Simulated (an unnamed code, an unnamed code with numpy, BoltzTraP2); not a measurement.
# CaS (Oldhamite): band edges, effective masses and transport, part 2 of 2

How do electrons and holes move in CaS (Oldhamite)? Find the band edges, their curvature and the transport coefficients against doping.

unnamed code; DFT PBE, scalar-relativistic, plane waves, PAW.

So far, gap on the ground-state mesh (eV): step 2 (a first look on a coarse mesh) 2.35; step 3 (k-mesh 8×8×8, smearing width 0.02 eV) 2.35.

The database entry behind the starting cell differs from later determinations by our own check (0.1 to 0.3 % short, probably kX units), so it need not match the best structure at ambient conditions.

### Step 5. Effective masses

The curvature is taken from levels at small steps around each extremum, in 13 directions and at two step lengths.

input.yaml

```yaml
crystal:
  lattice:
    - [0.0, 2.843, 2.843]
    - [2.843, 0.0, 2.843]
    - [2.843, 2.843, 0.0]
  atoms:
    - { symbol: Ca, position: [0.0, 0.0, 0.0] }
    - { symbol: S, position: [0.5, 0.5, 0.5] }
kpoints:
  mp_grid: { grid: [8, 8, 8] }
hamiltonian:
  xc: pbe
scf:
  occupations: { method: gaussian, width: 0.01 }
  n_extra_bands: 8
output:
  eigenvalues: true
  eigenstates:
    kpoints:
      - [0.0, -0.5, -0.5]
      - [0.0, -0.49638018, -0.49638018]
      - [0.00361982, -0.5, -0.49638018]
      - [0.00361982, -0.49638018, -0.5]
      - [0.002559599, -0.497440401, -0.494880801]
      - [-0.002559599, -0.497440401, -0.5]
      - [0.002559599, -0.494880801, -0.497440401]
      - [-0.002559599, -0.5, -0.497440401]
      [... 98 more points cut here ...]
checkpoint:
  read: start.run
  write: ck
  compress: false
  write_wavefunctions: false
  write_every: 100000
```

Launch:

```console
> dft run input.yaml --threads 2 --pin off --max-ram 5120MiB --backend cpu --events-out ev --progress --plain --runs-dir out
```

Numbers of over 12 decimals in the logs are rounded to 6 here.

The program printed:

```text
[...]
Crystal: 2 atoms, lattice volume = 45.958 Å³
Basis set: ecut = 420 eV, 893 PW (Γ)
Bands: 16, of which v1, the nominal top of the filled ones, is band 8 counted from 1 (7 counted from 0)
Symmetry: 48 space group operations
[...]
k-points: 29 of 512
[...]
SCF iter   3: F=-2723.260542 eV  HF=-2723.260542 eV  |F-HF|=5.43e-10  |Δ(HF+E_count)|=   7.38e-9  Δρ=1.85e-6  dr2=1.82e-9  ethr=1.65e-10  ⟨swp⟩=1.0  Hψ=1126  notcnv=0
SCF 1 converged in 3 iterations: F = -2723.260542 eV  dr2 = 1.82e-9
[...]
SCF converged after 3 iterations
Free energy (F): -2723.260542 eV
[...]
Internal energy: -2723.260542 eV  (E = F + TS)
E sigma→0 (E₀):  -2723.260542 eV
Fermi energy:    7.193797 eV
[...]
--- Band table (eV; the first three rows and the last of 29) ---
  k-point 0: bands = [... 4 lower, -5.3173, 6.0180, 6.0180, 6.0180, 10.1814, 10.1814, 10.1814, 10.2022, ... 4 higher]
  k-point 1: bands = [... 4 lower, -5.2089, 5.3568, 5.7920, 5.7920, 10.1803, 10.4105, 10.4105, 10.9703, ... 4 higher]
  k-point 2: bands = [... 4 lower, -4.9337, 4.1896, 5.3471, 5.3471, 10.3070, 10.9918, 10.9918, 12.2030, ... 4 higher]
  k-point 28: bands = [... 4 lower, -4.5723, 4.2303, 4.2303, 4.4635, 10.8474, 10.8474, 12.0244, 12.4590, ... 4 higher]
```

It took 1.7 s on 2 threads of Intel Xeon Platinum 8259CL at 2.50GHz (Skylake/Cascade Lake), shared host; peak memory 0.35 GiB.

Numbers from this step:

* gap: 2.352 eV
* least direct gap at the extrema: 3.161 eV

Principal masses from central differences at 0.008 and 0.03 1/Å; none where several bands meet, where no mass tensor could be fitted or where the gap at the point is too small for a parabola. Band extrema:

```csv
band,point,k1,k2,k3,valleys in the zone,degeneracy,E - E_VBM (eV),direct gap there (eV),m1 (m_e),m2 (m_e),m3 (m_e),DOS mass of one valley (m_e),conductivity mass (m_e),non-parabolicity (1/eV)
conduction,X,0,-0.5,-0.5,3,1,2.352,3.161,0.31,0.31,1.42,0.516,0.42,-
valence,Γ,0,0,0,1,3,0,4.163,-,-,-,-,-,-
```

Cartesian directions of the cell. Directional masses, by row:

```csv
band,point,branch from the edge,offset from the edge (eV),m along 100 (m_e),m along 010 (m_e),m along 001 (m_e),m along 110 (m_e),m along 101 (m_e),m along 011 (m_e),m along 111 (m_e)
conduction,X,1,0,1.42,0.31,0.31,0.51,0.51,0.31,0.42
valence,Γ,1,0,1.21,1.21,1.21,1.21,1.21,1.21,0.852
valence,Γ,2,0,1.21,1.21,1.21,0.743,0.743,0.743,0.852
valence,Γ,3,0,0.227,0.227,0.227,0.257,0.257,0.257,0.269
```

The band alignment (eV, zero at the valence-band maximum):

```csv
,energy (eV)
conduction X,2.35
valence Γ,0.00
valence Γ,0.00
valence Γ,0.00
```

The refined gap is 2.352 eV, within a few meV of the value on the ground-state mesh. The valence top is threefold here, which spin–orbit coupling would split.

### Step 6. Transport from the interpolated bands

Boltzmann transport with one relaxation time: doping only moves the chemical potential, and τ drops out of the Seebeck and Hall coefficients.

This step: DFT PBE, scalar-relativistic, plane waves, PAW (unnamed code with numpy post-processing).

This step gave:

* hole density-of-states mass at 300 K: 1.69 m_e, all valleys
* electron density-of-states mass at 300 K: 1.08 m_e, all valleys; rough where light
* gap used: 2.352 eV

Rigid bands, constant relaxation time; rows that the mesh does not resolve are left out; x, y and z agree. Transport, by row, the first 40 of 48 rows:

```csv
T (K),"doping (cm^-3, + holes)",mu - E_VBM (eV),S x (uV/K),sigma/tau x (1/(Ω m s)),kappa_e/tau x (W/(m K s)),S² sigma/tau x (W/(m K² s)),"R_H, B along z (cm³/C)",Lorenz number (1e-8 V²/K²),conductivity mass (m_e),minority/majority carriers,mean S with tau ~ 1/DOS (uV/K)
300,-1.00e21,2.67,-32.9,5.88e19,4.20e14,6.37e10,-0.0055,2.38,0.479,7.80e-47,-18.8
300,-3.00e20,2.495,-71.6,1.87e19,1.26e14,9.60e10,-0.0183,2.25,0.451,2.20e-43,-47.9
300,-1.00e20,2.414,-131.4,6.38e18,3.95e13,1.10e11,-0.0548,2.06,0.442,1.50e-41,-97.2
300,-3.00e19,2.363,-218.5,1.94e18,1.12e13,9.25e10,-0.183,1.93,0.437,3.70e-40,-176.4
300,-1.00e19,2.328,-307.8,6.48e17,3.65e12,6.14e10,-0.548,1.88,0.435,4.30e-39,-262
300,-3.00e18,2.295,-409.6,1.95e17,1.09e12,3.27e10,-1.83,1.86,0.434,5.20e-38,-362.3
300,-1.00e18,2.266,-503.7,6.49e16,3.61e11,1.65e10,-5.48,1.86,0.434,4.80e-37,-455.9
300,-1.00e17,2.206,-701.9,6.49e15,3.61e10,3.20e9,-54.8,1.85,0.434,4.80e-35,-653.9
300,1.00e17,0.1631,762.4,3.25e15,1.80e10,1.89e9,80.5,1.85,0.867,4.80e-35,709.8
300,1.00e18,0.1034,564.1,3.25e16,1.80e11,1.03e10,8.05,1.85,0.868,4.80e-37,511.7
300,3.00e18,0.0747,469.8,9.74e16,5.42e11,2.15e10,2.68,1.85,0.868,5.30e-38,417.6
300,1.00e19,0.0425,367.1,3.24e17,1.81e12,4.37e10,0.804,1.86,0.869,4.50e-39,315.8
300,3.00e19,0.011,275.4,9.70e17,5.48e12,7.35e10,0.268,1.88,0.872,4.50e-40,226.3
300,1.00e20,-0.0304,180.9,3.20e18,1.87e13,1.05e11,0.0798,1.95,0.881,2.70e-41,137.6
300,3.00e20,-0.0859,107.4,9.34e18,5.88e13,1.08e11,0.0265,2.1,0.905,1.10e-42,71.8
300,1.00e21,-0.1933,53.3,2.83e19,1.96e14,8.05e10,0.00807,2.31,0.995,5.00e-45,26.7
600,-1.00e21,2.663,-65.1,5.82e19,7.90e14,2.46e11,-0.00551,2.26,0.484,7.20e-24,-39.2
600,-3.00e20,2.48,-128.4,1.84e19,2.27e14,3.04e11,-0.0183,2.05,0.458,8.20e-22,-92.9
600,-1.00e20,2.383,-206.9,6.26e18,7.22e13,2.68e11,-0.0549,1.92,0.45,1.60e-20,-165
600,-3.00e19,2.306,-304.2,1.89e18,2.11e13,1.75e11,-0.183,1.86,0.447,2.40e-19,-258.8
600,-1.00e19,2.245,-396.9,6.32e17,6.99e12,9.96e10,-0.549,1.84,0.446,2.30e-18,-350.3
600,-3.00e18,2.181,-500,1.90e17,2.09e12,4.74e10,-1.83,1.84,0.446,2.60e-17,-452.9
600,-1.00e18,2.124,-594.5,6.32e16,6.97e11,2.24e10,-5.49,1.84,0.446,2.40e-16,-547.2
600,-1.00e17,2.005,-792.8,6.33e15,6.96e10,3.98e9,-54.9,1.83,0.445,2.40e-14,-745.5
600,1.00e17,0.3838,854.8,3.06e15,3.32e10,2.23e9,80.4,1.81,0.922,2.40e-14,800.5
600,1.00e18,0.2646,656.5,3.06e16,3.32e11,1.32e10,8.04,1.81,0.922,2.40e-16,602.2
600,3.00e18,0.2076,561.9,9.16e16,9.96e11,2.89e10,2.68,1.81,0.922,2.70e-17,507.7
600,1.00e19,0.1446,458.5,3.05e17,3.32e12,6.42e10,0.804,1.82,0.923,2.40e-18,404.5
600,3.00e19,0.0858,364.8,9.13e17,1.00e13,1.22e11,0.268,1.82,0.926,2.50e-19,311.3
600,1.00e20,0.0166,264.5,3.02e18,3.36e13,2.11e11,0.0804,1.86,0.933,2.00e-20,212.5
600,3.00e20,-0.0591,179.1,8.84e18,1.03e14,2.84e11,0.0268,1.94,0.956,1.50e-21,130
600,1.00e21,-0.1792,102.1,2.72e19,3.47e14,2.84e11,0.00815,2.12,1.03,4.50e-23,57.6
900,-1.00e21,2.651,-94.5,5.74e19,1.11e15,5.12e11,-0.00552,2.15,0.491,4.70e-16,-60.5
900,-3.00e20,2.454,-170.8,1.81e19,3.19e14,5.28e11,-0.0184,1.96,0.467,2.00e-14,-129.2
900,-1.00e20,2.336,-255.9,6.12e18,1.03e14,4.01e11,-0.055,1.87,0.46,2.70e-13,-210.4
900,-3.00e19,2.23,-356,1.85e18,3.06e13,2.34e11,-0.183,1.84,0.458,3.50e-12,-308.7
900,-1.00e19,2.142,-449.6,6.17e17,1.01e13,1.25e11,-0.55,1.83,0.457,3.30e-11,-401.7
900,-3.00e18,2.047,-553,1.85e17,3.04e12,5.66e10,-1.83,1.82,0.457,3.80e-10,-504.9
900,-1.00e18,1.962,-647.6,6.17e16,1.01e12,2.59e10,-5.5,1.82,0.456,3.40e-9,-599.4
900,-1.00e17,1.783,-845.9,6.17e15,1.01e11,4.42e9,-55,1.82,0.456,3.40e-7,-797.7
```

Mean of the diagonal. The Seebeck coefficient by p-type doping:

```csv
p-type doping (cm^-3),300 K (μV/K),600 K (μV/K),900 K (μV/K)
1.0e17,762,855,911
1.0e18,564,656,713
3.0e18,470,562,618
1.0e19,367,458,515
3.0e19,275,365,421
1.0e20,181,264,319
3.0e20,107,179,230
1.0e21,53.3,102,144
```

The density of states has structure finer than the step of the table below, so its rows give means over 0.2 eV, whole bins alone (the curve runs from -1.5 to 3.84 eV). Peaks (eV: height): -1.14: 11.5.

The density of states by energy, zero at the valence-band maximum; means over each step:

energy (eV), density of states (states/eV/cell) and a bar:
```
     -1.4        2.5 ##############
     -1.2        5.6 ##############################
     -1.0        4.7 #########################
     -0.8        2.8 ###############
     -0.6        1.4 #######
     -0.4        0.8 ####
     -0.2        0.4 ##
      0.0        0.1 
      0.2        0.0 
      0.4        0.0 
      0.6        0.0 
      0.8        0.0 
      1.0        0.0 
      1.2        0.0 
      1.4        0.0 
      1.6        0.0 
      1.8        0.0 
      2.0        0.0 
      2.2        0.0 
      2.4        0.1 
      2.6        0.2 #
      2.8        0.3 ##
      3.0        0.4 ##
      3.2        0.5 ##
      3.4        0.6 ###
      3.6        0.7 ####
```

Settings: bands on 20×20×20 points, 1607 star functions (5 a point), sums on 120×120×120; no shift of the gap.

The thermal density-of-states mass of electrons, 1.1 mₑ, agrees with 1.1 mₑ from the curvature and the valley count.

### Step 7. The same bands in BoltzTraP2

A public code on the same bands checks the own sums.

This step: DFT PBE, scalar-relativistic, plane waves, PAW; rigid bands, constant relaxation time (BoltzTraP2 26.3.1).

Launch:

```console
> btp2 -vv -n 2 interpolate -m 8 -e -0.11 -E 0.11 boltztrap.boltztrap
> btp2 -vv -n 2 integrate interpolation.bt2 300:1000:300
```

The program printed:

```text
[... loader messages cut ...]
INFO    │ successfully loaded a VASP calculation
INFO    │ Fermi energy: 0.264367
INFO    │ Number of independent second-order linear response tensors: 1
INFO    │ Nvalence (before BANDANA) = 16.0
INFO    │ BANDANA output
INFO    │ 5 0.107117 0.221159 True
INFO    │ 6 0.149913 0.221159 True
INFO    │ 7 0.164032 0.221159 True
INFO    │ 8 0.307575 0.416987 True
INFO    │ 9 0.374160 0.452983 True
INFO    │ 10 0.374160 0.462920 True
INFO    │ Nvalence (after BANDANA chops off low and high lying bands) = 6.0
INFO    │ there are 256 irreducible k points in the input
INFO    │ 2048 irreducible k points have been requested
INFO    │ 48 unique rotations
INFO    │ 98304 total k points in the sphere
INFO    │ 2374 irreducible k points have been generated
INFO    │ the interpolation took 1.36 s
INFO    │ about to save the results to <dir>
INFO    │ saving the results took 0.21 s
INFO    │ successfully loaded a BT2 calculation
INFO    │ Fermi energy: 0.264367
INFO    │ sucessfully loaded interpolation.bt2
INFO    │ rebuilding the bands took 1.66 s
INFO    │ computing the DOS took 1.16 s
INFO    │ smoothing the DOS took 0.000841 s
INFO    │ Temperatures: [300. 600. 900.]
INFO    │ Fermi level from DFT: 0.264367
INFO    │ Refined Fermi level: 0.264498
INFO    │ Intrinsic chemical potential for each T: [0.26449807 0.26449807 0.26449807]
INFO    │ Chemical potentials: [0.13350869 0.13398329 0.13445789 0.13493249 0.13540709 0.13588169
INFO    │  ...
INFO    │ computing the FD moments took 0.312 s
INFO    │ trace output file: interpolation.trace
INFO    │ conductivity/seebeck output file: interpolation.condtens
INFO    │ Hall coefficient output file: interpolation.halltens
INFO    │ JSON output file: interpolation.btj
```

Run time: 9.5 s. Hardware: 2 threads; peak memory 0.69 GiB.

Resolved: 1.6 or more steps of the interpolation mesh to the thermal or Fermi wavevector, and some 400 points in the thermal shell; interpolated between the rows of .condtens and .halltens to the stated doping; x, y and z agree. Transport, by row:

```csv
T (K),"doping (cm^-3, + holes)",mu - E_VBM (eV),S x (uV/K),sigma/tau x (1/(Ω m s)),kappa_e/tau x (W/(m K s)),"R_H xyz, B along z (cm³/C)",resolved by the mesh
300,-1.00e21,2.67,-33.9,5.93e19,4.18e14,-0.00545,yes
300,-3.00e20,2.495,-70.9,1.86e19,1.28e14,-0.0185,yes
300,-1.00e20,2.415,-131,6.49e18,3.90e13,-0.0539,no
300,-3.00e19,2.363,-221.3,1.96e18,1.10e13,-0.18,yes
300,-1.00e19,2.329,-311.2,6.47e17,3.61e12,-0.547,yes
300,-1.00e18,2.266,-507,6.45e16,3.59e11,-5.5,yes
300,1.00e18,0.1038,562.3,3.25e16,1.83e11,8.23,yes
300,1.00e19,0.0428,365.6,3.25e17,1.83e12,0.822,yes
300,3.00e19,0.0112,274.4,9.70e17,5.53e12,0.274,yes
300,1.00e20,-0.0305,180.5,3.20e18,1.89e13,0.0814,yes
300,3.00e20,-0.0861,106.9,9.37e18,5.90e13,0.0266,yes
300,1.00e21,-0.1934,54.7,2.83e19,1.96e14,0.00796,yes
600,-1.00e21,2.663,-65.4,5.84e19,7.88e14,-0.00549,yes
600,-3.00e20,2.48,-128.2,1.84e19,2.28e14,-0.0184,yes
600,-1.00e20,2.384,-206.5,6.29e18,7.23e13,-0.0547,yes
600,-3.00e19,2.307,-304.2,1.90e18,2.11e13,-0.182,yes
600,-1.00e19,2.245,-397.2,6.35e17,6.95e12,-0.546,yes
600,-1.00e18,2.124,-594.7,6.35e16,6.91e11,-5.46,yes
600,1.00e18,0.2647,655.9,3.06e16,3.33e11,8.12,yes
600,1.00e19,0.1447,458,3.06e17,3.34e12,0.811,yes
600,3.00e19,0.0859,364.4,9.15e17,1.01e13,0.27,yes
600,1.00e20,0.0166,264.2,3.02e18,3.38e13,0.0809,yes
600,3.00e20,-0.0592,179,8.85e18,1.03e14,0.0269,yes
600,1.00e21,-0.1792,102.3,2.73e19,3.46e14,0.00813,yes
900,-1.00e21,2.65,-94.6,5.75e19,1.11e15,-0.00551,yes
900,-3.00e20,2.454,-170.9,1.81e19,3.20e14,-0.0184,yes
900,-1.00e20,2.336,-255.8,6.14e18,1.03e14,-0.0549,yes
900,-3.00e19,2.231,-355.9,1.85e18,3.06e13,-0.183,yes
900,-1.00e19,2.142,-449.6,6.18e17,1.01e13,-0.549,yes
900,-1.00e18,1.962,-647.5,6.19e16,1.01e12,-5.49,yes
900,1.00e18,0.4492,712.5,2.85e16,4.66e11,8.19,yes
900,1.00e19,0.27,514.5,2.85e17,4.69e12,0.819,yes
900,3.00e19,0.1832,420.5,8.53e17,1.41e13,0.273,yes
900,1.00e20,0.0846,318.8,2.82e18,4.71e13,0.0819,yes
900,3.00e20,-0.015,229.8,8.29e18,1.42e14,0.0273,yes
900,1.00e21,-0.1538,143.7,2.59e19,4.75e14,0.00826,yes
```

Where its mesh resolves the carriers it lies within 4 µV/K of the own sums, in the mean over directions.

### Step 8. Transport again, with the gap or the interpolation changed

Another number of star functions tests whether the interpolation has settled.

This step: DFT PBE, scalar-relativistic, plane waves, PAW (unnamed code with numpy post-processing).

Mean of the diagonal. The Seebeck coefficient by n-type doping:

```csv
n-type doping (cm^-3),300 K (μV/K),600 K (μV/K),900 K (μV/K)
1.0e17,-702,-794,-846
1.0e18,-503,-595,-648
3.0e18,-409,-501,-553
1.0e19,-308,-398,-450
3.0e19,-219,-305,-356
1.0e20,-133,-208,-256
3.0e20,-71.8,-128,-170
1.0e21,-32.5,-64.7,-94.3
```

Mean of the diagonal. The Seebeck coefficient by p-type doping:

```csv
p-type doping (cm^-3),300 K (μV/K),600 K (μV/K),900 K (μV/K)
1.0e17,762,855,911
1.0e18,564,656,713
3.0e18,469,562,618
1.0e19,367,458,515
3.0e19,275,365,421
1.0e20,181,265,319
3.0e20,108,179,230
1.0e21,53.3,102,144
```

Settings: bands on 20×20×20 points, 683 star functions (2 a point), sums on 90×90×90; no shift of the gap.

For p-type 1e18 cm⁻³ at 900 K the Seebeck coefficient goes from 713 to 713 µV/K.

### Step 9. Results

| Quantity | Value |
| --- | --- |
| gap | 2.352 eV, indirect |
| valence-band maximum | Γ |
| conduction-band minimum | X |
| electron masses (mₑ) | 0.31, 0.31, 1.42 |
| electron valleys | 3 |
| hole masses along [100], from the top branch down (mₑ) | 1.21, 1.21, 0.227 |
| hole masses along [111], from the top branch down (mₑ) | 0.852, 0.852, 0.269 |
| Seebeck coefficient at 300 K, n-type 1e19 cm⁻³ (x, y, z) | -308, -308, -308 µV/K |
| Seebeck coefficient at 300 K, p-type 1e19 cm⁻³ (x, y, z) | 367, 367, 367 µV/K |

**Reading.** CaS (Oldhamite) has an indirect gap of 2.35 eV at this level, from Γ to X, with conductivity masses of 0.42 mₑ (from the curvature) for electrons and 0.87 mₑ (thermal average) for holes. The conduction valley is strongly anisotropic: its heaviest mass is 4.6 times its lightest. The valence top is 3-fold degenerate, so holes have several branches whose masses depend on direction. At 1e20 cm⁻³ and 300 K the power factor over τ is about equal for electrons and holes. BoltzTraP2 and the finer own interpolation differ by 0 µV/K in the median over 35 shared points, 3 at most. Between 1e17 and 1e18 cm⁻³ the Seebeck coefficient of holes falls by 198 µV/K, the (k/e) ln 10 = 198 µV/K a decade of a non-degenerate gas. Semilocal functionals usually give gaps that are too small, and light masses that are too light along with them. Without spin–orbit coupling the valence top is threefold; the coupling would split off one band and change the heavy-hole masses.

[Launcher and loader lines and one remark on files are left out of these logs.]

[Logs are printed without paths, hosts, clocks, repeated set-up lines and the standing remarks that a program may print on its own settings, such as how far it seeks lower states.]

[Hosts, paths, dates, database ids (printed as entryN), source tags and the programs' standing remarks are cut or masked in the printed files.]
